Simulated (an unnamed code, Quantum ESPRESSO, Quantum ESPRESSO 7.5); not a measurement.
## Charging Cu(100), 5 layers

Wanted: the capacitance of Cu(100), 5 layers by the effective screening medium.

Method: plane-wave DFT, PBE, GBRV ultrasoft pseudopotentials (geometry by the unnamed code with PAW datasets; geometry under PBE), in Quantum ESPRESSO 7.5.

**Measured values to reproduce.**

For Cu (clean (100) face), “Anisotropic work function of elemental crystals” (2019, arxiv:1902.07811) quotes earlier work: work function (clean (100) face) 4.73 eV.

## Step 1: The structure

The cell holds 5 atoms: 5 Cu. Its edges and angles: a = 2.553 Å, b = 2.553 Å, c = 22.220 Å, α = 90.0°, β = 90.0°, γ = 90.0°. It derives from Cu. Vacuum lies along c.

## Step 2: Geometry from the unnamed code

The geometry comes first, from a plane-wave PAW code, so that the later runs on this slab share one structure.

input.yaml

```yaml
crystal:
  lattice:
    - [2.5526554801, 0.0, 0.0]
    - [0.0, 2.5526554801, 0.0]
    - [0.0, 0.0, 22.22]
  atoms:
    - { symbol: Cu, position: [0.0, 0.0, 0.3375337534] }
    - { symbol: Cu, position: [0.5, 0.5, 0.4187668767] }
    - { symbol: Cu, position: [0.0, 0.0, 0.5] }
    - { symbol: Cu, position: [0.5, 0.5, 0.5812331233] }
    - { symbol: Cu, position: [0.0, 0.0, 0.6624662466] }
kpoints:
  mp_grid: { grid: [10, 10, 1] }
hamiltonian:
  xc: pbe
scf:
  occupations: { method: fermi_dirac, width: 0.1 }
  convergence: { dr2_threshold: 1.0e-08 }
efield:
  axis: 3
  dipole_correction: true
  ramp_position: 0.97
  ramp_width: 0.04
relax:
  f_tol: 0.01
  constraints: [{ sites: [0, 1, 2] }]
output:
  write_potential: true
  write_density: true
  volumetric_format: npy
```

Started as:

```console
$ dft run input.yaml --threads 4 --pin off --max-ram 8192MiB --backend cpu --events-out ev --progress --plain --runs-dir out
```

Numbers of over 12 decimals in the logs are rounded to 6 here.

Output:

```text
Engine: dft, aarch64-unknown-linux-gnu
Pseudopotentials: kind: paw
Pseudopotential: Cu, paw, valence charge 19, recommended cutoff 420 eV (normal), Cu.paw
Functional definition: PBE
  parameter kappa = 0.804
  parameter beta = 0.066725
  exchange = pbe_x(kappa = kappa, mu = beta*pi^2/3)
  correlation = pbe_c(beta = beta)
Crystal: 5 atoms, lattice volume = 144.787 Å³
Basis set: ecut = 420 eV, 2831 PW (Γ), exchange–correlation on 36×36×300 points (8 copies of the dense FFT grid, shifted against one another)
Bands: 57, of which v1, the nominal top of the filled ones, is band 48 counted from 1 (47 counted from 0)
Symmetry: 8 space group operations
k-points: 21 of 100
Non-local potential: Cu, projectors of the file, l = 0: 3, l = 1: 2, l = 2: 3, l = 3: 1
PAW form: soft (Blöchl's): semilocal exchange-correlation on the pseudo side does not see the compensation charge
PAW one-centre angular grid: Cu, 590 points (default); XC on 64 Gauss nodes
Initial density: superposition of atomic densities (neutral atoms: chi_scale 0, normalization atom), corrected by the library's trained network
Initial wavefunctions: pseudopotential atomic-orbital guess
Functional: x = pbe(κ = 0.804, μ = 0.219515), c = pbe(β = 0.066725)
SCF iter   1: F=—  HF=-33124.668801 eV  |F-HF|=—  |Δ(HF+E_count)|=         —  Δρ=2.34e-3  dr2=1.26e-2  ethr=1.77e-3  p=0.001 e·Å  D=6.97e-4 V/Å  ΔV_dip=-0.02 eV  dr2_dipole=7.46e-5  V_vac-E_F(+/−)=4.39/4.41 eV  ⟨swp⟩=8.0  Hψ=5057  notcnv=0  defer=17
efield: sawtooth ramp at fractional position 0.9700 (set: `efield.ramp_position`, or a place that a band, a saddle search or an elastic batch's reference lends), width 0.0400; the density the first Hamiltonian is built on has a dipole p = 0.001 e·Å; the dipole correction subtracts the counter field D = 6.97e-4 V/Å, which shifts the + side's vacuum level by -0.02 eV against the − side's; the planar-averaged density in the ramp window peaks in size at 6.6e-5 e/Å³
preconditioner: auto → LDOS  [metal: Δε(μ)=0.063 eV  Ē_g=8.218 eV  σ=0.100 eV  W_gap=0.15  n_scr=36 (ndim 8)  ℏωp=22.9 eV  f_vac=0.548  D(μ)=1.73/eV (n_scr^D=10)  β→1.0]
SCF iter   2: F=—  HF=-33124.673199 eV  |F-HF|=—  |Δ(HF+E_count)|=   4.40e-3  Δρ=2.66e-3  dr2=7.78e-3  ethr=1.33e-5  p=-0.000 e·Å  D=-4.01e-5 V/Å  ΔV_dip=0.00 eV  dr2_dipole=2.22e-6  V_vac-E_F(+/−)=4.47/4.47 eV  ⟨swp⟩=2.5  Hψ=2519  notcnv=0  defer=42
SCF iter   3: F=—  HF=-33124.672399 eV  |F-HF|=—  |Δ(HF+E_count)|=   8.00e-4  Δρ=1.47e-3  dr2=2.11e-3  ethr=8.19e-6  p=0.000 e·Å  D=6.11e-5 V/Å  ΔV_dip=-0.00 eV  dr2_dipole=1.35e-7  V_vac-E_F(+/−)=4.45/4.46 eV  ⟨swp⟩=2.0  Hψ=1810  notcnv=0  defer=42
SCF iter   4: F=—  HF=-33124.672086 eV  |F-HF|=—  |Δ(HF+E_count)|=   3.13e-4  Δρ=1.60e-4  dr2=1.24e-4  ethr=2.22e-6  p=0.000 e·Å  D=2.71e-5 V/Å  ΔV_dip=-0.00 eV  dr2_dipole=1.31e-9  V_vac-E_F(+/−)=4.45/4.45 eV  ⟨swp⟩=2.0  Hψ=1681  notcnv=0  defer=42
SCF iter   5: F=—  HF=-33124.672078 eV  |F-HF|=—  |Δ(HF+E_count)|=   7.21e-6  Δρ=8.26e-5  dr2=8.95e-6  ethr=1.31e-7  p=0.000 e·Å  D=3.65e-6 V/Å  ΔV_dip=-0.00 eV  dr2_dipole=5.65e-9  V_vac-E_F(+/−)=4.46/4.46 eV  ⟨swp⟩=2.0  Hψ=1700  notcnv=0  defer=42
SCF iter   6: F=—  HF=-33124.672065 eV  |F-HF|=—  |Δ(HF+E_count)|=   1.31e-5  Δρ=1.05e-4  dr2=1.07e-5  ethr=9.42e-9  p=-0.000 e·Å  D=-3.55e-7 V/Å  ΔV_dip=0.00 eV  dr2_dipole=9.91e-9  V_vac-E_F(+/−)=4.46/4.46 eV  ⟨swp⟩=2.1  Hψ=2169  notcnv=0  defer=42
SCF iter   7: F=—  HF=-33124.672064 eV  |F-HF|=—  |Δ(HF+E_count)|=   1.14e-6  Δρ=3.76e-5  dr2=1.52e-6  ethr=9.42e-9  p=-0.000 e·Å  D=-2.92e-7 V/Å  ΔV_dip=0.00 eV  dr2_dipole=1.44e-9  V_vac-E_F(+/−)=4.47/4.47 eV  ⟨swp⟩=2.0  Hψ=1671  notcnv=0  defer=42
SCF iter   8: F=—  HF=-33124.672064 eV  |F-HF|=—  |Δ(HF+E_count)|=   1.56e-7  Δρ=9.59e-6  dr2=9.78e-8  ethr=1.60e-9  p=0.000 e·Å  D=9.11e-7 V/Å  ΔV_dip=-0.00 eV  dr2_dipole=1.23e-12  V_vac-E_F(+/−)=4.47/4.47 eV  ⟨swp⟩=2.0  Hψ=1642  notcnv=0  defer=42
SCF iter   9: F=-33124.672064 eV  HF=-33124.672064 eV  |F-HF|=5.85e-8  |Δ(HF+E_count)|=   6.96e-9  Δρ=2.75e-6  dr2=6.56e-9  ethr=1.05e-11  p=0.000 e·Å  D=4.91e-7 V/Å  ΔV_dip=-0.00 eV  dr2_dipole=9.55e-12  V_vac-E_F(+/−)=4.47/4.47 eV  ⟨swp⟩=8.0  Hψ=8626  notcnv=0
SCF 1 converged in 9 iterations: F = -33124.672064 eV  dr2 = 6.56e-9
  greatest PAW one-centre occupation: 1.000 electrons in one spin orbital (limit 2), on the Cu atom at site 0 (counted from 0), in its partial waves of l = 0
relax step   1: F+E_penalty+E_count = -33124.67206446 eV  Δ(F+E_penalty+E_count) = +0.000e0 eV  max|allowed force component| = 2.219e-1 eV/Å  Δτ_max = 0.0000 Å  (9 SCF iters, accepted)
Initial density: handed on by an earlier stage of this run
Initial wavefunctions: those handed on with the density
iter 1 solved again at ethr=2.53e-7 eV; its pass at ethr=3.10e-3 eV (dr2=2.40e-4 eV) is discarded
SCF iter   1: F=—  HF=-33124.674219 eV  |F-HF|=—  |Δ(HF+E_count)|=         —  Δρ=6.17e-4  dr2=2.40e-4  ethr=2.53e-7  p=0.000 e·Å  D=4.91e-7 V/Å  ΔV_dip=-0.00 eV  dr2_dipole=4.48e-6  V_vac-E_F(+/−)=4.47/4.47 eV  ⟨swp⟩=2.8  Hψ=3869  notcnv=0  defer=63
efield: sawtooth ramp at fractional position 0.9700 (set: `efield.ramp_position`, or a place that a band, a saddle search or an elastic batch's reference lends), width 0.0400; the density the first Hamiltonian is built on has a dipole p = 0.000 e·Å; the dipole correction subtracts the counter field D = 4.91e-7 V/Å, which shifts the + side's vacuum level by -0.00 eV against the − side's; the planar-averaged density in the ramp window peaks in size at 3.0e-5 e/Å³
preconditioner: auto → LDOS  [metal: Δε(μ)=0.081 eV  Ē_g=8.264 eV  σ=0.100 eV  W_gap=0.20  n_scr=36 (ndim 8)  ℏωp=22.9 eV  f_vac=0.548  D(μ)=1.71/eV (n_scr^D=10)  β→1.0]
SCF iter   2: F=—  HF=-33124.674123 eV  |F-HF|=—  |Δ(HF+E_count)|=   9.63e-5  Δρ=3.52e-4  dr2=1.20e-4  ethr=2.53e-7  p=0.000 e·Å  D=1.50e-4 V/Å  ΔV_dip=-0.00 eV  dr2_dipole=4.01e-6  V_vac-E_F(+/−)=4.46/4.47 eV  ⟨swp⟩=2.0  Hψ=2132  notcnv=0  defer=63
SCF iter   3: F=—  HF=-33124.674136 eV  |F-HF|=—  |Δ(HF+E_count)|=   1.36e-5  Δρ=4.77e-4  dr2=2.04e-4  ethr=1.26e-7  p=0.000 e·Å  D=3.54e-4 V/Å  ΔV_dip=-0.01 eV  dr2_dipole=3.60e-6  V_vac-E_F(+/−)=4.46/4.47 eV  ⟨swp⟩=2.0  Hψ=2052  notcnv=0  defer=63
SCF iter   4: F=—  HF=-33124.674106 eV  |F-HF|=—  |Δ(HF+E_count)|=   3.08e-5  Δρ=1.32e-4  dr2=1.74e-5  ethr=1.26e-7  p=0.000 e·Å  D=2.63e-4 V/Å  ΔV_dip=-0.01 eV  dr2_dipole=5.29e-7  V_vac-E_F(+/−)=4.46/4.47 eV  ⟨swp⟩=2.0  Hψ=1642  notcnv=0  defer=63
SCF iter   5: F=—  HF=-33124.674105 eV  |F-HF|=—  |Δ(HF+E_count)|=   7.71e-7  Δρ=3.84e-5  dr2=1.42e-6  ethr=1.83e-8  p=0.000 e·Å  D=2.34e-4 V/Å  ΔV_dip=-0.01 eV  dr2_dipole=9.42e-8  V_vac-E_F(+/−)=4.46/4.47 eV  ⟨swp⟩=2.1  Hψ=1646  notcnv=0  defer=63
SCF iter   6: F=—  HF=-33124.674093 eV  |F-HF|=—  |Δ(HF+E_count)|=   1.22e-5  Δρ=9.79e-6  dr2=8.86e-8  ethr=1.50e-9  p=0.000 e·Å  D=2.33e-4 V/Å  ΔV_dip=-0.01 eV  dr2_dipole=1.37e-9  V_vac-E_F(+/−)=4.46/4.47 eV  ⟨swp⟩=2.0  Hψ=1795  notcnv=0  defer=63
SCF iter   7: F=-33124.674093 eV  HF=-33124.674093 eV  |F-HF|=8.99e-9  |Δ(HF+E_count)|=   2.36e-8  Δρ=2.27e-6  dr2=4.94e-9  ethr=1.05e-11  p=0.000 e·Å  D=2.34e-4 V/Å  ΔV_dip=-0.01 eV  dr2_dipole=5.33e-13  V_vac-E_F(+/−)=4.46/4.47 eV  ⟨swp⟩=7.9  Hψ=8975  notcnv=0
SCF 2 converged in 7 iterations: F = -33124.674093 eV  dr2 = 4.94e-9
relax step   2: F+E_penalty+E_count = -33124.67409271 eV  Δ(F+E_penalty+E_count) = -2.028e-3 eV  max|allowed force component| = 1.438e-1 eV/Å  Δτ_max = 0.0096 Å  (7 SCF iters, accepted)
SCF iter   1: F=—  HF=-33124.675926 eV  |F-HF|=—  |Δ(HF+E_count)|=         —  Δρ=1.12e-3  dr2=8.06e-4  ethr=8.35e-6  p=0.000 e·Å  D=2.34e-4 V/Å  ΔV_dip=-0.01 eV  dr2_dipole=2.91e-5  V_vac-E_F(+/−)=4.46/4.47 eV  ⟨swp⟩=3.2  Hψ=3135  notcnv=0  defer=64
efield: sawtooth ramp at fractional position 0.9700 (set: `efield.ramp_position`, or a place that a band, a saddle search or an elastic batch's reference lends), width 0.0400; the density the first Hamiltonian is built on has a dipole p = 0.000 e·Å; the dipole correction subtracts the counter field D = 2.34e-4 V/Å, which shifts the + side's vacuum level by -0.01 eV against the − side's; the planar-averaged density in the ramp window peaks in size at 2.9e-5 e/Å³
preconditioner: auto → LDOS  [metal: Δε(μ)=0.088 eV  Ē_g=8.268 eV  σ=0.100 eV  W_gap=0.22  n_scr=36 (ndim 8)  ℏωp=22.9 eV  f_vac=0.549  D(μ)=1.72/eV (n_scr^D=10)  β→1.0]
SCF iter   2: F=—  HF=-33124.675619 eV  |F-HF|=—  |Δ(HF+E_count)|=   3.07e-4  Δρ=6.87e-4  dr2=4.72e-4  ethr=8.48e-7  p=0.000 e·Å  D=4.73e-4 V/Å  ΔV_dip=-0.01 eV  dr2_dipole=2.00e-5  V_vac-E_F(+/−)=4.45/4.47 eV  ⟨swp⟩=2.0  Hψ=2384  notcnv=0  defer=64
SCF iter   3: F=—  HF=-33124.675661 eV  |F-HF|=—  |Δ(HF+E_count)|=   4.26e-5  Δρ=8.98e-4  dr2=7.19e-4  ethr=4.96e-7  p=0.001 e·Å  D=8.87e-4 V/Å  ΔV_dip=-0.02 eV  dr2_dipole=1.03e-5  V_vac-E_F(+/−)=4.44/4.46 eV  ⟨swp⟩=2.1  Hψ=2123  notcnv=0  defer=64
SCF iter   4: F=—  HF=-33124.675541 eV  |F-HF|=—  |Δ(HF+E_count)|=   1.20e-4  Δρ=2.52e-4  dr2=6.25e-5  ethr=4.96e-7  p=0.001 e·Å  D=7.29e-4 V/Å  ΔV_dip=-0.02 eV  dr2_dipole=1.34e-6  V_vac-E_F(+/−)=4.45/4.46 eV  ⟨swp⟩=2.0  Hψ=1655  notcnv=0  defer=64
SCF iter   5: F=—  HF=-33124.675546 eV  |F-HF|=—  |Δ(HF+E_count)|=   4.65e-6  Δρ=8.58e-5  dr2=7.01e-6  ethr=6.58e-8  p=0.001 e·Å  D=6.69e-4 V/Å  ΔV_dip=-0.01 eV  dr2_dipole=3.61e-7  V_vac-E_F(+/−)=4.45/4.46 eV  ⟨swp⟩=2.1  Hψ=1717  notcnv=0  defer=64
SCF iter   6: F=—  HF=-33124.675548 eV  |F-HF|=—  |Δ(HF+E_count)|=   2.81e-6  Δρ=2.11e-5  dr2=4.15e-7  ethr=7.38e-9  p=0.001 e·Å  D=6.61e-4 V/Å  ΔV_dip=-0.01 eV  dr2_dipole=4.41e-10  V_vac-E_F(+/−)=4.45/4.46 eV  ⟨swp⟩=2.1  Hψ=1790  notcnv=0  defer=64
SCF iter   7: F=—  HF=-33124.675548 eV  |F-HF|=—  |Δ(HF+E_count)|=   1.83e-8  Δρ=4.73e-6  dr2=2.52e-8  ethr=4.37e-10  p=0.001 e·Å  D=6.63e-4 V/Å  ΔV_dip=-0.01 eV  dr2_dipole=9.15e-10  V_vac-E_F(+/−)=4.45/4.46 eV  ⟨swp⟩=2.2  Hψ=1942  notcnv=0  defer=64
SCF iter   8: F=—  HF=-33124.675548 eV  |F-HF|=—  |Δ(HF+E_count)|=   3.58e-8  Δρ=4.86e-6  dr2=3.84e-8  ethr=1.05e-11  p=0.001 e·Å  D=6.65e-4 V/Å  ΔV_dip=-0.01 eV  dr2_dipole=5.56e-9  V_vac-E_F(+/−)=4.45/4.46 eV  ⟨swp⟩=9.5  Hψ=8177  notcnv=0
SCF iter   9: F=—  HF=-33124.675548 eV  |F-HF|=—  |Δ(HF+E_count)|=   5.07e-9  Δρ=2.39e-6  dr2=1.31e-8  ethr=2.66e-11  p=0.001 e·Å  D=6.66e-4 V/Å  ΔV_dip=-0.01 eV  dr2_dipole=2.31e-9  V_vac-E_F(+/−)=4.45/4.46 eV  ⟨swp⟩=2.2  Hψ=1521  notcnv=0  defer=64
SCF iter  10: F=-33124.675548 eV  HF=-33124.675548 eV  |F-HF|=3.14e-9  |Δ(HF+E_count)|=  3.78e-10  Δρ=6.47e-7  dr2=4.03e-10  ethr=1.05e-11  p=0.001 e·Å  D=6.68e-4 V/Å  ΔV_dip=-0.01 eV  dr2_dipole=8.88e-12  V_vac-E_F(+/−)=4.45/4.46 eV  ⟨swp⟩=8.0  Hψ=7060  notcnv=0
SCF 3 converged in 10 iterations: F = -33124.675548 eV  dr2 = 4.03e-10
relax step   3: F+E_penalty+E_count = -33124.67554848 eV  Δ(F+E_penalty+E_count) = -1.456e-3 eV  max|allowed force component| = 2.951e-3 eV/Å  Δτ_max = 0.0171 Å  (10 SCF iters, accepted)
NSCF: frozen V_eff on 21 k-points
the band table was solved once a step of the walk had ended and its energy, with any forces and stress, was formed, with the checks that follow a solve (5983 applications of the Hamiltonian). They found nothing against the state; the energy, forces and stress were not computed again (output.eigenvalues in the input reference)
WARN: The output density's exchange-correlation potential varies sharply where the density is thin. Do not read a vacuum level from v_tot or v_xc, or from such a field of the output density. On a cell that repeats whose density bears no net charge and no dipole along the vacuum's axis use v_es (v_loc + v_h of the components); under efield.dipole_correction with no amplitude use v_es + v_field, which holds any externa [...]
SCF converged after 10 iterations
Free energy (F): -33124.675548 eV
Harris-Foulkes:  -33124.675548 eV  (|F-HF|=3.14e-9)
Internal energy: -33124.618356 eV  (E = F + TS)
E sigma→0 (E₀):  -33124.646952 eV
Entropy (-TS):   -0.057193 eV (-11.439 meV/atom)
Fermi energy:    4.270021 eV
Dipole field:    D = 0.000663 V/Å  (p = 0.000531 e·Å, saw-weighted, corrected)
Work function:   Φ+ = 4.4498 eV   Φ− = 4.4645 eV
Levels:          The Fermi level and band energies are counted from a zero that moves with the ramp; work functions are not
--- Per-component energies (eV) ---
  E_band       = -2972.996899
  E_kinetic    = 1498.349318
  E_local      = -187213.159791  (includes V_loc(G=0)·N_el)
  E_nonlocal   = 1956.667846
  E_hartree    = 91815.590257
  E_xc         = -444.751786
  E_vxc        = -573.654007  (∫ρ·V_xc dr)
  E_paw        = -8321.471487  (= ΣΔE_a)
  E_vpaw       = -2272.366314  (= ΣTr[D̂ρ^β])
  E_aug_tail   = 0.001409  (compensation charges beyond the density's cutoff)
  E_efield     = 0.000000  (sawtooth field / dipole correction)
  E_vefield    = -0.014224  (∫n·V_field dr)
  E_ewald      = 67584.155878
  E_smearing   = -0.057193  (= −TS)
  E_closure    = -0.000000  (closes the sum)
  Σ components = -33124.675548   (vs F -33124.675548, Δ=0.00e0)
--- Forces (eV/Å), atoms counted from 1 ---
  atom   1  Cu    -0.00000000     0.00000000     0.12463301
  atom   2  Cu    -0.00000000     0.00000000    -0.21747731
  atom   3  Cu     0.00000000     0.00000000     0.09115704
  atom   4  Cu     0.00000000     0.00000000    -0.00125910
  atom   5  Cu     0.00000000     0.00000000     0.00295060
  max |Σ_I F_I| component: 4.25e-6 eV/Å
--- Band table (eV; the first three rows and the last of 21) ---
  k-point 0: bands = [... 44 lower, 2.6010, 2.7468, 2.7652, 2.7697, 2.7697, 4.1007, 5.3689, 8.4152, ... 5 higher]
  k-point 1: bands = [... 44 lower, 2.6648, 2.6764, 2.7056, 2.7960, 2.8508, 4.5160, 5.8610, 8.6413, ... 5 higher]
  k-point 2: bands = [... 44 lower, 2.5735, 2.6071, 2.7363, 2.7603, 3.4967, 5.4170, 6.9939, 9.3150, ... 5 higher]
  k-point 20: bands = [... 44 lower, 3.1465, 6.4138, 6.4138, 8.0743, 8.0743, 10.2896, 10.2896, 11.5250, ... 5 higher]
--- Relaxed structure (3 steps of the walk, 3 accepted, 0 SCFs on fresh bases) ---
  F+E_penalty+E_count = -33124.67554848 eV   max|allowed force component| = 2.951e-3 eV/Å
  atoms:
    - { symbol: Cu, position: [0.0, 0.0, 0.337534] }
    - { symbol: Cu, position: [0.5, 0.5, 0.418767] }
    - { symbol: Cu, position: [0.0, 0.0, 0.500000] }
    - { symbol: Cu, position: [0.5, 0.5, 0.582431] }
    - { symbol: Cu, position: [0, 0.0, 0.662079] }
```

Elapsed: 14 s, on 4 threads of Arm Neoverse V2, shared host; peak memory 0.51 GiB.

Relaxation path:

```
step  energy less that of the first step (eV)  largest force component (eV/Å)
   1                                   0.0000                          0.2219
   2                                  -0.0020                          0.1438
   3                                  -0.0035                          0.0030
```

The atoms that moved most (Å):

```
atom     dx     dy      dz  length
 Cu4  0.000  0.000   0.027   0.027
 Cu5  0.000  0.000  -0.009   0.009
```

The relaxed structure:

```xyz
5
Lattice="2.5527 0.0000 0.0000 0.0000 2.5527 0.0000 0.0000 0.0000 22.2200" Properties=species:S:1:pos:R:3
Cu    0.0000    0.0000    7.5000
Cu    1.2763    1.2763    9.3050
Cu    0.0000    0.0000   11.1100
Cu    1.2763    1.2763   12.9416
Cu    0.0000    0.0000   14.7114
```

 Held were the atoms numbered 1, 2 and 3; the forces quoted are those on the free ones.

Numbers from this step:

* free energy: -33124.6755 eV
* energy at zero smearing: -33124.6470 eV
* smearing term TS: 0.05719 eV
* Fermi energy: 4.270 eV
* symmetry operations: 8
* work function of the upper face: 4.450 eV
* work function of the lower face: 4.465 eV
* dipole along the normal: 5.31e-4 e·Å

(Continued in part 2 of 5.)

[Logs are printed without paths, hosts, clocks, repeated set-up lines and the standing remarks that a program may print on its own settings, such as how far it seeks lower states.]

[Hosts, paths, dates, database ids (printed as entryN), source tags and the programs' standing remarks are cut or masked in the printed files.]

[Maps of the electrostatic potential energy from the unnamed code leave out the sawtooth potential of an applied field or a dipole correction, so their vacuum need not be flat; planar profiles and work functions include it.]
